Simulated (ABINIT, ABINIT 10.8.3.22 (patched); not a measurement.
# Diamond (Fd-3m, 2 atoms a cell): one start, several treatments of the self-energy

Aim: compare treatments of exchange, screening and correlation for the gap of Diamond (Fd-3m, 2 atoms a cell).

Program: ABINIT 10.8.3.22 (patched build). Level of theory: PBE and many-body steps on it, plane waves. Results are calculated unless marked as measured.

**What was measured.**

- Gap 5.47 eV: experimental band gap used as input; bulk crystal (quoted in “Enhanced Electron Emission Performance and Air‐Surface Stability in ScO‐Terminated Diamond for Thermionic Energy Converters”, 2024, pmc:11600692).

- Gap 5.5 eV: band gap, experimental literature value; bulk crystal (quoted in “Fermi level pinning by defects can explain the large reported carbon 1s binding energy variations in diamond”, 2019, arxiv:1902.02958).

## Step 1: Starting point

The structure is cubic, space group Fd-3m (No. 227). Conventional cell: a = 3.567 Å, b = 3.567 Å, c = 3.567 Å, α = 90.00°, β = 90.00°, γ = 90.00°. Nearest to C lie 4 C at 1.54 Å.

The cell and positions come from the Crystallography Open Database and are kept as given unless a step says otherwise.

## Step 2: Empty states on the mesh, 6×6×6 mesh, 41 bands

This step: ABINIT 10.8.3.22 (patched build); DFT, PBE, plane waves, norm-conserving pseudopotentials.

The sums over transitions need many empty states on a uniform mesh; this step solves for them.

run.abi reads:

```
acell 3*1.0 Angstrom
rprim 
  -0.000000000000 1.783370000000 1.783370000000
  1.783370000000 -0.000000000000 1.783370000000
  1.783370000000 1.783370000000 0.000000000000
ntypat 1
znucl 6
natom 2
typat 1 1
xred 
  -0.000000000000 0.000000000000 0.000000000000
  0.250000000000 0.250000000000 0.250000000000
pp_dirpath "pseudos"
pseudos "C.upf"
ecut 37
ngkpt 6 6 6
nshiftk 1
shiftk 0 0 0
kptopt 1
chksymbreak 0
iscf -2
irdden 1
istwfk *1
nband 41
nbdbuf 4
tolwfr 1e-09
nstep 60
prtvol 0
indata_prefix "in"
outdata_prefix "out"
tmpdata_prefix "tmp"
```

Run with:

```console
> abinit run.abi > log
```

Numbers of over 12 decimals in the logs are rounded to 6 here.

The log of the run:

```text
.Version 10.8.3.22 of ABINIT. v10.8.2 released Aug 2026.

 Symmetries : space group Fd -3 m (#227); Bravais cF (face-center cubic)
[... echo of the input left out ...]
== DATASET  1 ==================================================================
-   mpi_nproc: 1, omp_nthreads: -1 (-1 if OMP is not activated)

--- !DatasetInfo
iteration_state: {dtset: 1, }
dimensions: {natom: 2, nkpt: 16, mband: 41, nsppol: 1, nspinor: 1, nspden: 1, mpw: 869, }
cutoff_energies: {ecut:  37.0, pawecutdg:  -1.0, }
[...]
3.11806    3.11806    3.28235    3.28235    3.28235    3.57617    4.04323    4.04323
   4.04323    4.24800    4.24800    4.24800    4.27152    4.27152    4.27203    4.27203
   4.40797
 prteigrs : prtvol=0 or 1, do not print more k-points.

== END DATASET(S) ==============================================================
================================================================================

 -outvars: echo values of variables after computation  --------
            nband          41
             nkpt          16
          spgroup         227
 [... the other variables as echoed above ...]

 Calculation completed.
```

Wall time 7.7 s (1 MPI rank of Arm Neoverse V2, shared host); peak memory 0.06 GiB.

This step gave:

| Item | Value |
| --- | --- |
| gap | 4.207 eV |
| k of the valence top | 0, 0, 0 |
| k of the conduction bottom | 0.3333, 0.3333, 0 |
| least direct gap | 5.626 eV |
| k points computed | 16 |
| lowest point of the top converged band, above the valence top | 97.1202 eV |

On this mesh the gap is 4.207 eV.

The density comes from a self-consistent run that is not shown.

## Step 3: Screening, 6×6×6 mesh, 37 bands, screening to 152.4 eV

The RPA dielectric matrix is built and inverted for each q.

This step: RPA screening on PBE, plane waves, norm-conserving pseudopotentials.

Changes to run.abi since step 2:

```diff
@@ -20,10 +20,11 @@
 chksymbreak 0
-iscf -2
-irdden 1
 istwfk *1
-nband 41
-nbdbuf 4
-tolwfr 1e-09
-nstep 60
-prtvol 0
+occopt 1
+irdwfk 1
+optdriver 3
+nband 37
+ecuteps 5.6
+inclvkb 2
+awtr 1
+symchi 1
 indata_prefix "in"
```

Run with:

```console
> abinit run.abi > log
```

The log of the run:

```text
.Version 10.8.3.22 of ABINIT. v10.8.2 released Aug 2026.

 Symmetries : space group Fd -3 m (#227); Bravais cF (face-center cubic)
[... echo of the input left out ...]
== DATASET  1 ==================================================================
-   mpi_nproc: 1, omp_nthreads: -1 (-1 if OMP is not activated)

--- !DatasetInfo
iteration_state: {dtset: 1, }
dimensions: {natom: 2, nkpt: 16, mband: 37, nsppol: 1, nspinor: 1, nspden: 1, mpw: 869, }
cutoff_energies: {ecut:  37.0, pawecutdg:  -1.0, }
electrons: {nelect:   8.00000000E+00, charge:   0.00000000E+00, occopt:   1.00000000E+00, tsmear:   1.00000000E-02, }

 SCREENING: Calculation of the susceptibility and dielectric matrices

 Based on a program developped by R.W. Godby, V. Olevano, G. Onida, and L. Reining.
 Incorporated in ABINIT by V. Olevano, G.-M. Rignanese, and M. Torrent.
.Using double precision arithmetic ; gwpc =  8

[... cell and pseudopotentials left out ...]
--------------------------------------------------------------------------------

 ==== K-mesh for the wavefunctions ====
 Number of points in the irreducible wedge :    16
[... list of points left out ...]
 Together with 48 symmetry operations and time-reversal symmetry
 yields   216 points in the full Brillouin Zone.

 ==== Q-mesh for the screening function ====
 Number of points in the irreducible wedge :    16
[... list of points left out ...]
 Together with 48 symmetry operations and time-reversal symmetry
 yields   216 points in the full Brillouin Zone.

 setmesh: FFT mesh size selected  =    20x   20x   20
          total number of points  =         8000

 vcoul_init : cutoff-mode = AUXILIARY_FUNCTION
 q-points for optical limit:   1
     1)      0.000010    0.000020    0.000030

- screening: taking advantage of time-reversal symmetry
- Maximum band index for partially occupied states nbvw = 4
- Remaining bands to be divided among processors   nbcw = 33
- Number of bands treated by each node ~33

 Number of electrons calculated from density =    8.0000; Expected =    8.0000
 average of density, n =  0.104505
 r_s =    1.3170
 omega_plasma =   31.1835 [eV]

 calculating chi0 at frequencies [eV] :
  1    0.000000E+00    0.000000E+00
  2    0.000000E+00    3.118352E+01

--------------------------------------------------------------------------------
  q-point number  1        q = ( 0.000000, 0.000000, 0.000000) [r.l.u.]
--------------------------------------------------------------------------------
[... chi0 elements left out ...]
 For q-point:  0.000010 0.000020 0.000030
  dielectric constant =   5.7512
  dielectric constant without local fields =   6.1844

  Average fulfillment of the sum rule on Im[epsilon] for q-point    1 :     75.84  [%]
[... wings left out ...]
  q-point number  2        q = ( 0.166667, 0.000000, 0.000000) [r.l.u.]
--------------------------------------------------------------------------------
[... chi0 elements left out ...]
  Average fulfillment of the sum rule on Im[epsilon] for q-point    2 :     93.29  [%]

 [... 14 further q-points ...]
```

The job ended after 15 s (1 MPI rank; peak memory 0.14 GiB).

Numbers from this step:

| Quantity | Value |
| --- | --- |
| ε∞ with local fields, on this mesh, along the program's q direction | 5.751 |
| the same without local fields | 6.184 |
| plasma frequency | 31.18 eV |
| plane waves in the screening matrix | 59 |

Local fields lower ε∞ by 7 %. On a Γ-centred mesh this coarse the value itself is usually too large, while a short band sum pulls it down.

## Step 4: G0W0, Godby-Needs plasmon pole

The self-energy is evaluated for the states that the input lists, and the levels follow from it, in one-shot runs by the linearised quasiparticle equation.

This step: G0W0 on PBE, plane waves, norm-conserving pseudopotentials.

Changes to run.abi since step 3:

```diff
@@ -23,8 +23,17 @@
 irdwfk 1
-optdriver 3
+optdriver 4
 nband 37
+gwcalctyp 0
+ecutsigx 37
+symsigma 1
+nkptgw 2
+kptgw 
+  0.0000000000 0.0000000000 0.0000000000
+  0.3333333333 0.3333333333 0.0000000000
+bdgw 
+  2 7
+  3 6
 ecuteps 5.6
-inclvkb 2
-awtr 1
-symchi 1
+irdscr 1
+ppmodel 1
 indata_prefix "in"
```

Run with:

```console
> abinit run.abi > log
```

The log of the run:

```text
.Version 10.8.3.22 of ABINIT. v10.8.2 released Aug 2026.

 Symmetries : space group Fd -3 m (#227); Bravais cF (face-center cubic)
[... echo of the input left out ...]
== DATASET  1 ==================================================================
-   mpi_nproc: 1, omp_nthreads: -1 (-1 if OMP is not activated)

--- !DatasetInfo
iteration_state: {dtset: 1, }
dimensions: {natom: 2, nkpt: 16, mband: 37, nsppol: 1, nspinor: 1, nspden: 1, mpw: 869, }
cutoff_energies: {ecut:  37.0, pawecutdg:  -1.0, }
electrons: {nelect:   8.00000000E+00, charge:   0.00000000E+00, occopt:   1.00000000E+00, tsmear:   1.00000000E-02, }

 SIGMA: Calculation of the GW corrections

 Based on a program developped by R.W. Godby, V. Olevano, G. Onida, and L. Reining.
 Incorporated in ABINIT by V. Olevano, G.-M. Rignanese, and M. Torrent.
.Using double precision arithmetic ; gwpc =  8

[... cell and pseudopotentials left out ...]
--------------------------------------------------------------------------------

 ==== K-mesh for the wavefunctions ====
 Number of points in the irreducible wedge :    16
[... list of points left out ...]
 Together with 48 symmetry operations and time-reversal symmetry
 yields   216 points in the full Brillouin Zone.

 ==== Q-mesh for screening function ====
 Number of points in the irreducible wedge :    16
[... list of points left out ...]
 Together with 48 symmetry operations and time-reversal symmetry
 yields   216 points in the full Brillouin Zone.

 vcoul_init : cutoff-mode = AUXILIARY_FUNCTION
 q-points for optical limit:   1
     1)      0.000010    0.000020    0.000030
 setmesh: FFT mesh size selected  =    32x   32x   32
          total number of points  =        32768

 Number of electrons calculated from density =    8.0000; Expected =    8.0000
 average of density, n =  0.104505
 r_s =    1.3170
 omega_plasma =   31.1835 [eV]

 === KS Band Gaps ===
  >>>> For spin  1
   Minimum direct gap =   5.6255 [eV], located at k-point      :   0.0000  0.0000  0.0000
   Fundamental gap    =   4.2072 [eV], Top of valence bands at :   0.0000  0.0000  0.0000
                                       Bottom of conduction at :   0.3333  0.3333  0.0000
 SIGMA fundamental parameters:
 PLASMON POLE MODEL  1
 number of plane-waves for SigmaX                  869
 number of plane-waves for SigmaC and W             59
 number of plane-waves for wavefunctions           869
 number of bands                                    37
 number of independent spin polarizations            1
 number of spinorial components                      1
 number of k-points in IBZ                          16
 number of q-points in IBZ                          16
 number of symmetry operations                      48
 number of k-points in BZ                          216
 number of q-points in BZ                          216
 number of frequencies for dSigma/dE                 9
 frequency step for dSigma/dE [eV]                0.25
 number of omega for Sigma on real axis              0
 max omega for Sigma on real axis  [eV]           0.00
 zcut for avoiding poles [eV]                     0.10

 EPSILON^-1 parameters (SCR file):
 dimension of the eps^-1 matrix on file             59
 dimension of the eps^-1 matrix used                59
 number of plane-waves for wavefunctions           869
 number of bands                                    37
 number of q-points in IBZ                          16
 number of frequencies                               2
 number of real frequencies                          1
 number of imag frequencies                          1

 matrix elements of self-energy operator (all in [eV])

 Perturbative Calculation

--- !SelfEnergy_ee
iteration_state: {dtset: 1, }
kpoint     : [   0.000,    0.000,    0.000, ]
spin       : 1
KS_gap     :    5.626
QP_gap     :    7.367
Delta_QP_KS:    1.741
data: !SigmaeeData |
     Band     E0 <VxcDFT>   SigX SigC(E0)      Z dSigC/dE  Sig(E)    E-E0       E
        2  10.293 -16.964 -19.357   1.871   0.832  -0.202 -17.398  -0.435   9.858
        3  10.293 -16.964 -19.357   1.871   0.832  -0.202 -17.398  -0.435   9.858
        4  10.293 -16.964 -19.357   1.871   0.832  -0.202 -17.398  -0.435   9.858
        5  15.918 -15.643  -9.471  -4.604   0.833  -0.200 -14.336   1.307  17.225
        6  15.918 -15.643  -9.471  -4.604   0.833  -0.200 -14.336   1.307  17.225
        7  15.918 -15.643  -9.471  -4.604   0.833  -0.200 -14.336   1.307  17.225

--- !SelfEnergy_ee
iteration_state: {dtset: 1, }
kpoint     : [   0.333,    0.333,    0.000, ]
spin       : 1
KS_gap     :    9.531
QP_gap     :   11.180
Delta_QP_KS:    1.649
data: !SigmaeeData |
     Band     E0 <VxcDFT>   SigX SigC(E0)      Z dSigC/dE  Sig(E)    E-E0       E
        3   4.969 -16.011 -20.351   3.332   0.818  -0.222 -16.836  -0.825   4.144
        4   4.969 -16.011 -20.351   3.332   0.818  -0.222 -16.836  -0.825   4.144
        5  14.500 -14.283  -8.788  -4.516   0.842  -0.188 -13.458   0.824  15.324
        6  18.110 -13.231  -7.036  -5.264   0.842  -0.188 -12.447   0.783  18.893

== END DATASET(S) ==============================================================
================================================================================

 -outvars: echo values of variables after computation  --------
           etotal      0.0000000000E+00
            nband          37
             nkpt          16
          spgroup         227
 [... the other variables as echoed above ...]

 Calculation completed.
```

Wall time 3.4 s (1 MPI rank); peak memory 0.15 GiB.

Numbers from this step:

```
G0W0 gap on the points computed              : 5.466 eV
starting gap on the mesh                     : 4.207 eV
k of the valence top                         : 0, 0, 0
k of the conduction bottom                   : 0.3333, 0.3333, 0
Z at the valence top                         : 0.832
Z at the conduction bottom                   : 0.842
least direct G0W0 gap on the computed points : 7.367 eV
```

The gap on the mesh goes from 4.21 eV to 5.47 eV, a correction of +1.26 eV.

## Step 5: G0W0, Hybertsen-Louie plasmon pole

Changes to run.abi since step 4:

```diff
@@ -37,3 +37,3 @@
 irdscr 1
-ppmodel 1
+ppmodel 2
 indata_prefix "in"
```

Run with:

```console
> abinit run.abi > log
```

The log of the run:

```text
.Version 10.8.3.22 of ABINIT. v10.8.2 released Aug 2026.

 Symmetries : space group Fd -3 m (#227); Bravais cF (face-center cubic)
[... echo of the input left out ...]
== DATASET  1 ==================================================================
-   mpi_nproc: 1, omp_nthreads: -1 (-1 if OMP is not activated)

--- !DatasetInfo
iteration_state: {dtset: 1, }
dimensions: {natom: 2, nkpt: 16, mband: 37, nsppol: 1, nspinor: 1, nspden: 1, mpw: 869, }
cutoff_energies: {ecut:  37.0, pawecutdg:  -1.0, }
electrons: {nelect:   8.00000000E+00, charge:   0.00000000E+00, occopt:   1.00000000E+00, tsmear:   1.00000000E-02, }

 SIGMA: Calculation of the GW corrections

 Based on a program developped by R.W. Godby, V. Olevano, G. Onida, and L. Reining.
 Incorporated in ABINIT by V. Olevano, G.-M. Rignanese, and M. Torrent.
.Using double precision arithmetic ; gwpc =  8

[... cell and pseudopotentials left out ...]
--------------------------------------------------------------------------------

 ==== K-mesh for the wavefunctions ====
 Number of points in the irreducible wedge :    16
[... list of points left out ...]
 Together with 48 symmetry operations and time-reversal symmetry
 yields   216 points in the full Brillouin Zone.

 ==== Q-mesh for screening function ====
 Number of points in the irreducible wedge :    16
[... list of points left out ...]
 Together with 48 symmetry operations and time-reversal symmetry
 yields   216 points in the full Brillouin Zone.

 vcoul_init : cutoff-mode = AUXILIARY_FUNCTION
 q-points for optical limit:   1
     1)      0.000010    0.000020    0.000030
 setmesh: FFT mesh size selected  =    32x   32x   32
          total number of points  =        32768

 Number of electrons calculated from density =    8.0000; Expected =    8.0000
[...]
number of omega for Sigma on real axis              0
 max omega for Sigma on real axis  [eV]           0.00
 zcut for avoiding poles [eV]                     0.10

 EPSILON^-1 parameters (SCR file):
 dimension of the eps^-1 matrix on file             59
 dimension of the eps^-1 matrix used                59
 number of plane-waves for wavefunctions           869
 number of bands                                    37
 number of q-points in IBZ                          16
 number of frequencies                               2
 number of real frequencies                          1
 number of imag frequencies                          1

 matrix elements of self-energy operator (all in [eV])

 Perturbative Calculation

--- !SelfEnergy_ee
iteration_state: {dtset: 1, }
kpoint     : [   0.000,    0.000,    0.000, ]
spin       : 1
KS_gap     :    5.626
QP_gap     :    7.451
Delta_QP_KS:    1.825
data: !SigmaeeData |
     Band     E0 <VxcDFT>   SigX SigC(E0)      Z dSigC/dE  Sig(E)    E-E0       E
        2  10.293 -16.964 -19.357   1.627   0.852  -0.174 -17.617  -0.653   9.640
        3  10.293 -16.964 -19.357   1.627   0.852  -0.174 -17.617  -0.653   9.640
        4  10.293 -16.964 -19.357   1.627   0.852  -0.174 -17.617  -0.653   9.640
[...]
--- !SelfEnergy_ee
iteration_state: {dtset: 1, }
kpoint     : [   0.333,    0.333,    0.000, ]
spin       : 1
KS_gap     :    9.531
QP_gap     :   11.306
Delta_QP_KS:    1.775
data: !SigmaeeData |
     Band     E0 <VxcDFT>   SigX SigC(E0)      Z dSigC/dE  Sig(E)    E-E0       E
[...]
5  14.500 -14.283  -8.788  -4.738   0.859  -0.164 -13.633   0.650  15.150
        6  18.110 -13.231  -7.036  -5.458   0.860  -0.163 -12.597   0.634  18.743

== END DATASET(S) ==============================================================
================================================================================

 -outvars: echo values of variables after computation  --------
           etotal      0.0000000000E+00
            nband          37
             nkpt          16
          spgroup         227
 [... the other variables as echoed above ...]

 Calculation completed.
```

Run time: 3.3 s. Hardware: 1 MPI rank; peak memory 0.15 GiB.

This step gave:

```
G0W0 gap on the points computed              : 5.51 eV
starting gap on the mesh                     : 4.207 eV
k of the valence top                         : 0, 0, 0
k of the conduction bottom                   : 0.3333, 0.3333, 0
Z at the valence top                         : 0.852
Z at the conduction bottom                   : 0.859
least direct G0W0 gap on the computed points : 7.451 eV
```

Against G0W0 in ABINIT (6×6×6 mesh, 37 bands, screening to 152.4 eV, Godby-Needs plasmon pole), the gap moves by +0.044 eV.

## Step 6: G0W0, von der Linden-Horsch plasmon pole

Changes to run.abi since step 5:

```diff
@@ -37,3 +37,3 @@
 irdscr 1
-ppmodel 2
+ppmodel 3
 indata_prefix "in"
```

Run with:

```console
> abinit run.abi > log
```

The log of the run:

```text
.Version 10.8.3.22 of ABINIT. v10.8.2 released Aug 2026.

 Symmetries : space group Fd -3 m (#227); Bravais cF (face-center cubic)
[... echo of the input left out ...]
== DATASET  1 ==================================================================
-   mpi_nproc: 1, omp_nthreads: -1 (-1 if OMP is not activated)

--- !DatasetInfo
iteration_state: {dtset: 1, }
dimensions: {natom: 2, nkpt: 16, mband: 37, nsppol: 1, nspinor: 1, nspden: 1, mpw: 869, }
cutoff_energies: {ecut:  37.0, pawecutdg:  -1.0, }
[...]
Band     E0 <VxcDFT>   SigX SigC(E0)      Z dSigC/dE  Sig(E)    E-E0       E
[...]
5  14.500 -14.283  -8.788  -4.783   0.860  -0.162 -13.670   0.613  15.113
        6  18.110 -13.231  -7.036  -5.510   0.862  -0.160 -12.640   0.590  18.700

== END DATASET(S) ==============================================================
================================================================================

 -outvars: echo values of variables after computation  --------
           etotal      0.0000000000E+00
            nband          37
             nkpt          16
          spgroup         227
 [... the other variables as echoed above ...]

 Calculation completed.
```

Wall time 2.4 s (1 MPI rank); peak memory 0.15 GiB.

Numbers from this step:

* G0W0 gap on the points computed: 5.495 eV
* starting gap on the mesh: 4.207 eV
* k of the valence top: 0, 0, 0
* k of the conduction bottom: 0.3333, 0.3333, 0
* least direct G0W0 gap on the computed points: 7.445 eV

Against G0W0 in ABINIT (6×6×6 mesh, 37 bands, screening to 152.4 eV, Godby-Needs plasmon pole), the gap moves by +0.029 eV.

(Part 1 of 3 ends here.)

[Paths, hosts, dates, memory and timing lines, banners, echoed tables and standing remarks are left out of the program output.]

[Logs are printed without paths, hosts, clocks, repeated set-up lines and the standing remarks that a program may print on its own settings, such as how far it seeks lower states.]

[Runs of the session that timed out or met a known fault of the program may be left out.]

[Hosts, paths, dates, database ids (printed as entryN), source tags and the programs' standing remarks are cut or masked in the printed files.]

[G0W0 gaps are taken among the corrected bands and points alone; a level outside them can change the order at an edge.]

[Where the unnamed code stands beside ABINIT at settings called matched, ABINIT's density can come from a denser mesh and the files from another edition; pairs whose starting gaps differed by over 0.03 eV were left out, so agreement reads better than it is.]
